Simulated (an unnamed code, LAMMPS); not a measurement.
**A frame of ionic liquid ethylpyridinium formate from 400 K (176 atoms): where an added charge goes**

Does an extra electron or hole in a frame of ionic liquid ethylpyridinium formate from 400 K (176 atoms) stay spread out, or do the atoms trap it?

Main program and level: unnamed code; Kohn-Sham DFT, PBE+D4, PAW (set soft_2), plane waves.

## 1. Starting point

The cell holds 176 atoms: 64 C, 8 N, 88 H and 16 O. Its edges and angles: a = 12.355 Å, b = 12.355 Å, c = 12.355 Å, α = 90.0°, β = 90.0°, γ = 90.0°. 8 ethylpyridinium, 8 formate placed at random, at 1.08 g/cm³; overlaps pushed apart, then 10 ps at 700 K with MMFF94 bonds, angles, torsions, charges and radii (Halgren, J. Comput. Chem. 17, 490 (1996)) in harmonic and 12-6 forms; charges of ions scaled by 0.8. Snapshot after 30 ps at 400 K and fixed volume.

What the set-up can't give: The network of contacts between molecules at the start is that of the classical potential that made the cell, and needn't be the one that DFT or experiment would give. The Brillouin zone is sampled at Γ only, in a cell whose shortest periodic width is 12 Å. The liquid is relaxed first, so the results are those of a frozen frame at zero temperature.

## 2. Single point at the start

A single point comes first, to see the forces before anything moves.

Contents of input.yaml:

```yaml
crystal:
  lattice:
    - [12.35495, 0.0, 0.0]
    - [0.0, 12.35495, 0.0]
    - [0.0, 0.0, 12.35495]
  atoms:
    - { symbol: C, position: [0.65314, 0.60983, 0.65792] }
    - { symbol: C, position: [0.70922, 0.71795, 0.69675] }
    - { symbol: "N", position: [0.82625, 0.71567, 0.65439] }
    - { symbol: C, position: [0.84979, 0.77702, 0.57011] }
    - { symbol: C, position: [0.95164, 0.78237, 0.52558] }
    - { symbol: C, position: [0.03995, 0.74448, 0.58453] }
    - { symbol: C, position: [0.01857, 0.67249, 0.66431] }
    - { symbol: C, position: [0.91109, 0.6674, 0.70395] }
    - { symbol: H, position: [0.66736, 0.54232, 0.71575] }
    - { symbol: H, position: [0.5634, 0.62789, 0.65047] }
    - { symbol: H, position: [0.68613, 0.58771, 0.57921] }
    - { symbol: H, position: [0.66995, 0.78762, 0.66863] }
    - { symbol: H, position: [0.71248, 0.71013, 0.78109] }
    - { symbol: H, position: [0.7808, 0.82779, 0.54127] }
    - { symbol: H, position: [0.96175, 0.84251, 0.4598] }
    - { symbol: H, position: [0.11684, 0.76781, 0.55722] }
    - { symbol: H, position: [0.08204, 0.63324, 0.70353] }
    - { symbol: H, position: [0.88435, 0.61008, 0.76648] }
    - { symbol: C, position: [0.47854, 0.58587, 0.25422] }
    - { symbol: C, position: [0.40797, 0.55399, 0.34416] }
    - { symbol: "N", position: [0.29699, 0.55764, 0.30136] }
    - { symbol: C, position: [0.24996, 0.6534, 0.30356] }
    - { symbol: C, position: [0.1536, 0.66479, 0.24582] }
    - { symbol: C, position: [0.10362, 0.57878, 0.19561] }
    - { symbol: C, position: [0.15456, 0.483, 0.20038] }
    - { symbol: C, position: [0.25691, 0.4712, 0.25558] }
    - { symbol: H, position: [0.56575, 0.60998, 0.28136] }
    - { symbol: H, position: [0.48253, 0.53213, 0.18663] }
    - { symbol: H, position: [0.45028, 0.67323, 0.23231] }
    - { symbol: H, position: [0.42626, 0.46762, 0.36922] }
    - { symbol: H, position: [0.41603, 0.60427, 0.41748] }
    - { symbol: H, position: [0.29439, 0.71883, 0.35018] }
    [... 138 atom lines left out ...]
    - { symbol: O, position: [0.5099, 0.35142, 0.2451] }
    - { symbol: H, position: [0.48889, 0.20186, 0.18915] }
    - { symbol: O, position: [0.32514, 0.41332, 0.6231] }
    - { symbol: C, position: [0.25033, 0.48324, 0.60873] }
    - { symbol: O, position: [0.19296, 0.49714, 0.52352] }
    - { symbol: H, position: [0.22516, 0.52685, 0.6901] }
kpoints:
  mp_grid: { grid: [1, 1, 1] }
hamiltonian:
  xc: pbe
  dispersion: d4
scf:
  occupations: { method: fermi_dirac, width: 0.05 }
output:
  forces: true
```

The run is started by

```console
$ dft run input.yaml --threads 4 --pin off --max-ram 8192MiB --backend cpu --events-out ev --progress --plain --runs-dir out
```

Numbers of over 12 decimals in the logs are rounded to 6 here.

What it wrote:

```text
[...]
Pseudopotentials: kind: paw
Pseudopotential: C, paw, valence charge 4, recommended cutoff 420 eV (normal), C.paw
Pseudopotential: N, paw, valence charge 5, recommended cutoff 420 eV (normal), N.paw
Pseudopotential: H, paw, valence charge 1, recommended cutoff 420 eV (normal), H.paw
Pseudopotential: O, paw, valence charge 6, recommended cutoff 420 eV (normal), O.paw
[... 5 lines on functional and potentials left out ...]
Crystal: 176 atoms, lattice volume = 1885.919 Å³
Basis set: ecut = 420 eV, 37073 PW (Γ), exchange–correlation on 180×180×180 points (8 copies of the dense FFT grid, shifted against one another)
Bands: 416, of which v1, the nominal top of the filled ones, is band 240 counted from 1 (239 counted from 0)
Symmetry: 1 space group operations
Space group: P1 (ITA 1), of the structure as read, at distance tolerance 1.2e-4 Å
k-points: 1
[... 9 lines on functional and potentials left out ...]
Initial density: superposition of atomic densities (neutral atoms: chi_scale 0, normalization atom), corrected by the library's trained network
Initial wavefunctions: pseudopotential atomic-orbital guess
[...]
SCF iter   1: F=—  HF=-29608.106725 eV  |F-HF|=—  |Δ(HF+E_count)|=         —  Δρ=8.17e-3  dr2=3.27e0  ethr=1.77e-3  ⟨swp⟩=5.0  Hψ=1706  notcnv=0  defer=152
preconditioner: auto → Resta (q_TF=auto, 2.172 Å⁻¹)  ε∞=2.4  [insulator: Δε(μ)=2.092 eV  Ē_g=15.527 eV  σ=0.050 eV  W_gap=1.00  n_scr=340 (ndim 8)  ℏωp=18.7 eV  f_vac=0.217  D(μ)=0.00/eV (n_scr^D=0)  ε∞_Penn≈2.4]
SCF iter   2: F=—  HF=-29607.149232 eV  |F-HF|=—  |Δ(HF+E_count)|=   9.57e-1  Δρ=4.43e-3  dr2=6.08e-1  ethr=6.81e-4  ⟨swp⟩=2.0  Hψ=516  notcnv=0  defer=162
SCF iter   3: F=—  HF=-29606.973124 eV  |F-HF|=—  |Δ(HF+E_count)|=   1.76e-1  Δρ=2.48e-3  dr2=1.98e-1  ethr=1.27e-4  ⟨swp⟩=2.0  Hψ=499  notcnv=0  defer=24
automatic band count: iteration 3 solves 278 bands in place of 416: the levels show a gap, and the empty bands left out lie too high to hold charge; the band table lists the bands solved (type scf.n_extra_bands for more)
SCF iter   4: F=—  HF=-29606.920909 eV  |F-HF|=—  |Δ(HF+E_count)|=   5.22e-2  Δρ=1.49e-3  dr2=4.64e-2  ethr=4.12e-5  ⟨swp⟩=3.0  Hψ=567  notcnv=0  defer=22
SCF iter   5: F=—  HF=-29606.914147 eV  |F-HF|=—  |Δ(HF+E_count)|=   6.76e-3  Δρ=7.83e-4  dr2=1.11e-2  ethr=9.66e-6  ⟨swp⟩=3.0  Hψ=495  notcnv=0  defer=22
[...]
SCF iter  10: F=—  HF=-29606.916294 eV  |F-HF|=—  |Δ(HF+E_count)|=   3.19e-7  Δρ=6.46e-6  dr2=6.99e-7  ethr=2.37e-9  ⟨swp⟩=3.0  Hψ=493  notcnv=0  defer=22
SCF iter  11: F=-29606.916295 eV  HF=-29606.916295 eV  |F-HF|=5.99e-8  |Δ(HF+E_count)|=   5.31e-7  Δρ=2.28e-6  dr2=9.78e-8  ethr=2.08e-11  ⟨swp⟩=3.0  Hψ=1026  notcnv=0
SCF 1 converged in 11 iterations: F = -29606.916295 eV  dr2 = 9.78e-8
[...]
SCF converged after 11 iterations
Free energy (F): -29606.916295 eV
Harris-Foulkes:  -29606.916295 eV  (|F-HF|=5.99e-8)
Internal energy: -29606.916250 eV  (E = F + TS)
E sigma→0 (E₀):  -29606.916272 eV
Entropy (-TS):   -0.000045 eV (-0.000 meV/atom)
Fermi energy:    1.300313 eV
--- Per-component energies (eV) ---
[...]
Σ components = -29606.916295   (vs F -29606.916295, Δ=0.00e0)
--- Forces (eV/Å), atoms counted from 1 ---
  atom   1  C     -0.71940801     1.05974850     0.26910598
  atom   2  C      1.43206926    -3.65404653    -1.22054245
  atom   3  N      0.03598778     0.88157702     1.14926025
  atom   4  C     -1.59010591     1.25851020    -1.74147073
[...]
atom 176  H      0.26004249    -0.10211771    -1.30147213
  max |Σ_I F_I| component: 1.70e-4 eV/Å
```

Wall time 22 s (4 threads of Arm Neoverse V1, shared host); peak memory 2.5 GiB.

Reading the cycles: dr2 is the Hartree energy of the density residual (eV), the measure of convergence; HF is the Harris–Foulkes estimate of the energy, which meets the free energy F at convergence.

The r.m.s. force at the start is 1.1 eV/Å.

## 3. Relaxation

The atoms are relaxed in the fixed cell, aiming at the force tolerance of the input.

Contents of input.yaml:

```yaml
crystal:
  lattice:
    - [12.35495, 0.0, 0.0]
    - [0.0, 12.35495, 0.0]
    - [0.0, 0.0, 12.35495]
  atoms:
    [... the 176 atom lines of step 2 ...]
kpoints:
  mp_grid: { grid: [1, 1, 1] }
hamiltonian:
  xc: pbe
  dispersion: d4
scf:
  occupations: { method: fermi_dirac, width: 0.05 }
output:
  forces: true
relax:
  f_tol: 0.06
  max_steps: 150
```

What it wrote:

```text
[...]
Crystal: 176 atoms, lattice volume = 1885.919 Å³
Basis set: ecut = 420 eV, 37073 PW (Γ), exchange–correlation on 180×180×180 points (8 copies of the dense FFT grid, shifted against one another)
Bands: 416, of which v1, the nominal top of the filled ones, is band 240 counted from 1 (239 counted from 0)
Symmetry: 1 space group operations
[...]
k-points: 1
[...]
SCF iter   1: F=—  HF=-29608.106725 eV  |F-HF|=—  |Δ(HF+E_count)|=         —  Δρ=8.17e-3  dr2=3.27e0  ethr=1.77e-3  ⟨swp⟩=5.0  Hψ=1706  notcnv=0  defer=152
[...]
SCF iter   7: F=—  HF=-29606.916248 eV  |F-HF|=—  |Δ(HF+E_count)|=   3.83e-4  Δρ=9.90e-5  dr2=2.09e-4  ethr=1.90e-7  ⟨swp⟩=2.0  Hψ=486  notcnv=0  defer=160
SCF iter   8: F=-29606.916286 eV  HF=-29606.916283 eV  |F-HF|=3.43e-6  |Δ(HF+E_count)|=   3.48e-5  Δρ=3.46e-5  dr2=2.21e-5  ethr=1.87e-8  ⟨swp⟩=2.0  Hψ=1147  notcnv=0
SCF 1 converged in 8 iterations: F = -29606.916286 eV  dr2 = 2.21e-5
[...]
relax step   1: F+E_penalty+E_count = -29606.91628607 eV  Δ(F+E_penalty+E_count) = +0.000e0 eV  max|allowed force component| = 4.426e0 eV/Å  Δτ_max = 0.0000 Å  (8 SCF iters, dr2 threshold 9.00e-5 eV, accepted)
[...]
relax step   2: F+E_penalty+E_count = -29611.62036768 eV  Δ(F+E_penalty+E_count) = -4.704e0 eV  max|allowed force component| = 3.677e0 eV/Å  Δτ_max = 0.1950 Å  (7 SCF iters, dr2 threshold 1.00e-4 eV, accepted)
[...]
relax step   3: F+E_penalty+E_count = -29613.02948807 eV  Δ(F+E_penalty+E_count) = -1.409e0 eV  max|allowed force component| = 3.242e0 eV/Å  Δτ_max = 0.2000 Å  (7 SCF iters, dr2 threshold 1.00e-4 eV, accepted)
relax step   4: F+E_penalty+E_count = -29614.68804808 eV  Δ(F+E_penalty+E_count) = -1.659e0 eV  max|allowed force component| = 2.315e0 eV/Å  Δτ_max = 0.1962 Å  (7 SCF iters, dr2 threshold 1.00e-4 eV, accepted)
relax step   5: F+E_penalty+E_count = -29615.33980499 eV  Δ(F+E_penalty+E_count) = -6.518e-1 eV  max|allowed force component| = 1.745e0 eV/Å  Δτ_max = 0.2000 Å  (7 SCF iters, dr2 threshold 1.00e-4 eV, accepted)
relax step   6: F+E_penalty+E_count = -29615.94184392 eV  Δ(F+E_penalty+E_count) = -6.020e-1 eV  max|allowed force component| = 9.518e-1 eV/Å  Δτ_max = 0.2000 Å  (7 SCF iters, dr2 threshold 1.00e-4 eV, accepted)
relax step   7: F+E_penalty+E_count = -29616.31811092 eV  Δ(F+E_penalty+E_count) = -3.763e-1 eV  max|allowed force component| = 5.477e-1 eV/Å  Δτ_max = 0.2000 Å  (7 SCF iters, dr2 threshold 1.00e-4 eV, accepted)
relax step   8: F+E_penalty+E_count = -29616.56515911 eV  Δ(F+E_penalty+E_count) = -2.470e-1 eV  max|allowed force component| = 3.695e-1 eV/Å  Δτ_max = 0.2000 Å  (7 SCF iters, dr2 threshold 8.93e-5 eV, accepted)
relax step   9: F+E_penalty+E_count = -29616.70202463 eV  Δ(F+E_penalty+E_count) = -1.369e-1 eV  max|allowed force component| = 6.161e-1 eV/Å  Δτ_max = 0.1908 Å  (7 SCF iters, dr2 threshold 4.52e-5 eV, accepted)
relax step  10: F+E_penalty+E_count = -29615.38497300 eV  Δ(F+E_penalty+E_count) = +1.317e0 eV  max|allowed force component| = 3.162e0 eV/Å  Δτ_max = 0.1943 Å  (7 SCF iters, dr2 threshold 1.00e-4 eV, rejected (line search))
relax step  11: F+E_penalty+E_count = -29616.82454238 eV  Δ(F+E_penalty+E_count) = -1.225e-1 eV  max|allowed force component| = 3.865e-1 eV/Å  Δτ_max = 0.0972 Å  (10 SCF iters, accepted)
relax step  12: F+E_penalty+E_count = -29616.90449269 eV  Δ(F+E_penalty+E_count) = -7.995e-2 eV  max|allowed force component| = 3.202e-1 eV/Å  Δτ_max = 0.0976 Å  (6 SCF iters, dr2 threshold 5.88e-5 eV, accepted)
relax step  13: F+E_penalty+E_count = -29616.89962142 eV  Δ(F+E_penalty+E_count) = +4.871e-3 eV  max|allowed force component| = 1.107e0 eV/Å  Δτ_max = 0.1464 Å  (7 SCF iters, dr2 threshold 4.03e-5 eV, rejected (line search))
relax step  14: F+E_penalty+E_count = -29616.96360233 eV  Δ(F+E_penalty+E_count) = -5.911e-2 eV  max|allowed force component| = 4.238e-1 eV/Å  Δτ_max = 0.0732 Å  (10 SCF iters, accepted)
relax step  15: F+E_penalty+E_count = -29617.01471991 eV  Δ(F+E_penalty+E_count) = -5.112e-2 eV  max|allowed force component| = 5.556e-1 eV/Å  Δτ_max = 0.0724 Å  (6 SCF iters, dr2 threshold 1.00e-4 eV, accepted)
relax step  16: F+E_penalty+E_count = -29617.07553027 eV  Δ(F+E_penalty+E_count) = -6.081e-2 eV  max|allowed force component| = 7.133e-1 eV/Å  Δτ_max = 0.1075 Å  (6 SCF iters, dr2 threshold 1.00e-4 eV, accepted)
relax step  17: F+E_penalty+E_count = -29617.08292863 eV  Δ(F+E_penalty+E_count) = -7.398e-3 eV  max|allowed force component| = 1.175e0 eV/Å  Δτ_max = 0.1665 Å  (6 SCF iters, dr2 threshold 1.00e-4 eV, accepted)
relax step  18: F+E_penalty+E_count = -29617.27780726 eV  Δ(F+E_penalty+E_count) = -1.949e-1 eV  max|allowed force component| = 2.172e-1 eV/Å  Δτ_max = 0.2000 Å  (7 SCF iters, dr2 threshold 1.00e-4 eV, accepted)
relax step  19: F+E_penalty+E_count = -29617.35290764 eV  Δ(F+E_penalty+E_count) = -7.510e-2 eV  max|allowed force component| = 1.604e-1 eV/Å  Δτ_max = 0.2000 Å  (11 SCF iters, accepted)
[...]
relax step  81: F+E_penalty+E_count = -29617.94810182 eV  Δ(F+E_penalty+E_count) = +3.893e-4 eV  max|allowed force component| = 4.292e-1 eV/Å  Δτ_max = 0.1130 Å  (6 SCF iters, dr2 threshold 8.93e-5 eV, rejected (line search))
relax step  82: F+E_penalty+E_count = -29617.95126964 eV  Δ(F+E_penalty+E_count) = -2.779e-3 eV  max|allowed force component| = 2.451e-1 eV/Å  Δτ_max = 0.0554 Å  (9 SCF iters, accepted)
[...]
relax step  88: F+E_penalty+E_count = -29617.97020672 eV  Δ(F+E_penalty+E_count) = +5.222e-4 eV  max|allowed force component| = 2.348e-1 eV/Å  Δτ_max = 0.1417 Å  (7 SCF iters, dr2 threshold 9.58e-6 eV, rejected (line search))
relax step  89: F+E_penalty+E_count = -29617.97563862 eV  Δ(F+E_penalty+E_count) = -4.910e-3 eV  max|allowed force component| = 1.007e-1 eV/Å  Δτ_max = 0.0692 Å  (9 SCF iters, accepted)
relax step  90: F+E_penalty+E_count = -29617.96755358 eV  Δ(F+E_penalty+E_count) = +8.085e-3 eV  max|allowed force component| = 3.733e-1 eV/Å  Δτ_max = 0.0967 Å  (7 SCF iters, dr2 threshold 4.40e-6 eV, rejected (line search))
relax step  91: F+E_penalty+E_count = -29617.97978382 eV  Δ(F+E_penalty+E_count) = -4.145e-3 eV  max|allowed force component| = 1.339e-1 eV/Å  Δτ_max = 0.0464 Å  (9 SCF iters, accepted)
[...]
relax step  94: F+E_penalty+E_count = -29617.98705430 eV  Δ(F+E_penalty+E_count) = -1.514e-3 eV  max|allowed force component| = 3.014e-1 eV/Å  Δτ_max = 0.0926 Å  (7 SCF iters, dr2 threshold 1.39e-5 eV, accepted)
relax step  95: F+E_penalty+E_count = -29617.98839468 eV  Δ(F+E_penalty+E_count) = -1.340e-3 eV  max|allowed force component| = 2.489e-1 eV/Å  Δτ_max = 0.0078 Å  (4 SCF iters, dr2 threshold 8.05e-5 eV, accepted)
relax step  96: F+E_penalty+E_count = -29617.95202250 eV  Δ(F+E_penalty+E_count) = +3.637e-2 eV  max|allowed force component| = 3.438e-1 eV/Å  Δτ_max = 0.2000 Å  (7 SCF iters, dr2 threshold 4.23e-5 eV, rejected (line search))
relax step  97: F+E_penalty+E_count = -29617.99241327 eV  Δ(F+E_penalty+E_count) = -4.019e-3 eV  max|allowed force component| = 1.255e-1 eV/Å  Δτ_max = 0.0516 Å  (10 SCF iters, accepted)
relax step  98: F+E_penalty+E_count = -29617.98464246 eV  Δ(F+E_penalty+E_count) = +7.771e-3 eV  max|allowed force component| = 3.944e-1 eV/Å  Δτ_max = 0.0738 Å  (7 SCF iters, dr2 threshold 4.00e-6 eV, rejected (line search))
relax step  99: F+E_penalty+E_count = -29617.99506297 eV  Δ(F+E_penalty+E_count) = -2.650e-3 eV  max|allowed force component| = 8.283e-2 eV/Å  Δτ_max = 0.0362 Å  (9 SCF iters, accepted)
relax step 100: F+E_penalty+E_count = -29617.99613891 eV  Δ(F+E_penalty+E_count) = -1.076e-3 eV  max|allowed force component| = 1.170e-1 eV/Å  Δτ_max = 0.0342 Å  (9 SCF iters, accepted)
relax step 101: F+E_penalty+E_count = -29617.99715954 eV  Δ(F+E_penalty+E_count) = -1.021e-3 eV  max|allowed force component| = 1.718e-1 eV/Å  Δτ_max = 0.0617 Å  (7 SCF iters, dr2 threshold 5.97e-6 eV, accepted)
relax step 102: F+E_penalty+E_count = -29617.99823230 eV  Δ(F+E_penalty+E_count) = -1.073e-3 eV  max|allowed force component| = 1.925e-1 eV/Å  Δτ_max = 0.0239 Å  (5 SCF iters, dr2 threshold 2.95e-5 eV, accepted)
relax step 103: F+E_penalty+E_count = -29617.99905980 eV  Δ(F+E_penalty+E_count) = -8.275e-4 eV  max|allowed force component| = 1.767e-1 eV/Å  Δτ_max = 0.0102 Å  (4 SCF iters, dr2 threshold 3.71e-5 eV, accepted)
relax step 104: F+E_penalty+E_count = -29617.96322049 eV  Δ(F+E_penalty+E_count) = +3.584e-2 eV  max|allowed force component| = 2.468e-1 eV/Å  Δτ_max = 0.1923 Å  (7 SCF iters, dr2 threshold 2.63e-5 eV, rejected (line search))
relax step 105: F+E_penalty+E_count = -29618.00095437 eV  Δ(F+E_penalty+E_count) = -1.895e-3 eV  max|allowed force component| = 1.367e-1 eV/Å  Δτ_max = 0.0736 Å  (9 SCF iters, accepted)
relax step 106: F+E_penalty+E_count = -29618.00082430 eV  Δ(F+E_penalty+E_count) = +1.301e-4 eV  max|allowed force component| = 1.421e-1 eV/Å  Δτ_max = 0.0448 Å  (6 SCF iters, dr2 threshold 1.12e-5 eV, rejected (line search))
relax step 107: F+E_penalty+E_count = -29618.00207351 eV  Δ(F+E_penalty+E_count) = -1.119e-3 eV  max|allowed force component| = 1.030e-1 eV/Å  Δτ_max = 0.0219 Å  (8 SCF iters, accepted)
relax step 108: F+E_penalty+E_count = -29618.00305378 eV  Δ(F+E_penalty+E_count) = -9.803e-4 eV  max|allowed force component| = 9.190e-2 eV/Å  Δτ_max = 0.0487 Å  (6 SCF iters, dr2 threshold 6.02e-6 eV, accepted)
relax step 109: F+E_penalty+E_count = -29618.00340636 eV  Δ(F+E_penalty+E_count) = -3.526e-4 eV  max|allowed force component| = 1.425e-1 eV/Å  Δτ_max = 0.0731 Å  (7 SCF iters, dr2 threshold 4.80e-6 eV, accepted)
relax step 110: F+E_penalty+E_count = -29618.00445519 eV  Δ(F+E_penalty+E_count) = -1.049e-3 eV  max|allowed force component| = 5.082e-2 eV/Å  Δτ_max = 0.0086 Å  (4 SCF iters, dr2 threshold 1.62e-5 eV, accepted)
[...]
relax step 111: F+E_penalty+E_count = -29618.00445980 eV  Δ(F+E_penalty+E_count) = -4.608e-6 eV  max|allowed force component| = 5.094e-2 eV/Å  Δτ_max = 0.0000 Å  (5 SCF iters, accepted)
SCF converged after 5 iterations
Free energy (F): -29618.004460 eV
[...]
Internal energy: -29618.004460 eV  (E = F + TS)
E sigma→0 (E₀):  -29618.004460 eV
Entropy (-TS):   -0.000000 eV (-0.000 meV/atom)
Fermi energy:    1.157539 eV
[...]
Σ components = -29618.004460   (vs F -29618.004460, Δ=0.00e0)
--- Forces (eV/Å), atoms counted from 1 ---
  atom   1  C      0.00346629    -0.00196441     0.00193026
  atom   2  C     -0.00514863     0.00303249    -0.00327789
  atom   3  N     -0.00570887     0.00188543     0.00727523
  atom   4  C     -0.00717805    -0.01148149    -0.00264445
[...]
atom 176  H     -0.00066506    -0.00406593    -0.00080626
  max |Σ_I F_I| component: 8.18e-5 eV/Å
--- Relaxed structure (111 steps of the walk, 91 accepted, 0 SCFs on fresh bases) ---
  F+E_penalty+E_count = -29618.00445980 eV   max|allowed force component| = 5.094e-2 eV/Å
  atoms:
    - { symbol: C, position: [0.666142, 0.589899, 0.590711] }
    - { symbol: C, position: [0.711937, 0.671338, 0.670894] }
    - { symbol: N, position: [0.825719, 0.700421, 0.645931] }
    - { symbol: C, position: [0.844796, 0.778639, 0.571745] }
[...]
- { symbol: H, position: [0.233535, 0.530584, 0.651211] }
```

The job ended after 33 min (4 threads; peak memory 2.5 GiB).

The relaxation converged after 111 steps, 11.1 eV below its start, with a largest force component of 0.051 eV/Å.

[end of part 1 of 4]

[Logs are printed without paths, hosts, clocks, repeated set-up lines and the standing remarks that a program may print on its own settings, such as how far it seeks lower states.]

[Hosts, paths, dates, database ids (printed as entryN), source tags and the programs' standing remarks are cut or masked in the printed files.]

[The MMFF94 radii named for the starting cell were scaled by 0.96; in molecules described by MMFF94, hydrogen bound to N, O or S took a small fixed 12-6 site in their place.]
